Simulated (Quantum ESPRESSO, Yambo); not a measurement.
Mg2Ge (Fm-3m), treated twice.

The database entry behind the starting cell differs from later determinations by our own check (0.1 to 0.3 % short, probably kX units), so it need not match the best structure at ambient conditions.

```
Mg Ge
1.0
     0.00000    3.18900    3.18900
     3.18900    0.00000    3.18900
     3.18900    3.18900    0.00000
Mg Ge
2 1
Direct
  0.25000 0.25000 0.25000
  0.75000 0.75000 0.75000
  0.00000 0.00000 0.00000
```

The cell and positions come from the Crystallography Open Database and are kept as given unless a step says otherwise.

The first (Yambo, G0W0 on PBE, norm-conserving files, 4×4×4 mesh, 47 bands, screening to 68 eV, Godby-Needs plasmon pole) moved the gap on the mesh from 0.13 eV to 0.65 eV.

Q: What gap does the second give (Yambo, evGW0 on PBE, norm-conserving files, 4×4×4 mesh, 47 bands, screening to 68 eV, Godby-Needs plasmon pole, carried to self-consistency)?

0.71 eV, that is +0.06 eV from the first. Updating the levels in G widens the gap a little.

The 4×4×4 mesh is coarse for this cell, which bears on the long-range parts of exchange and screening.

The norm-conserving file of at least one element keeps a d shell over frozen s and p shells of the same row. Exchange with those shells is missing from the self-energy, an error of 0.3 to 0.9 eV in cases checked, whose sign depends on which edge lies on those atoms.

Wall times in the study that this comes from, which may hold more runs than are used here (PBE, Mg2Ge, 3 atoms, cutoff 76 Ry), all on 4 MPI ranks of Arm Neoverse V1, shared host:

| program | run | k-mesh | bands | wall time |
| --- | --- | --- | --- | --- |
| Quantum ESPRESSO's pw.x | SCF | 6×6×6 | – | 8.4 s |
| Quantum ESPRESSO's pw.x | states at fixed density | 4×4×4 | 47 | 3.5 s |

Each time is that of one step. Some steps read the files of earlier runs, which need not all be listed here.

[Paths, hosts, dates, memory and timing lines, banners, echoed tables and standing remarks are left out of the program output.]

[Logs are printed without paths, hosts, clocks, repeated set-up lines and the standing remarks that a program may print on its own settings, such as how far it seeks lower states.]

[Runs of the session that timed out or met a known fault of the program may be left out.]

[Hosts, paths, dates, database ids (printed as entryN), source tags and the programs' standing remarks are cut or masked in the printed files.]

[This study's Quantum ESPRESSO runs used version 7.5.]
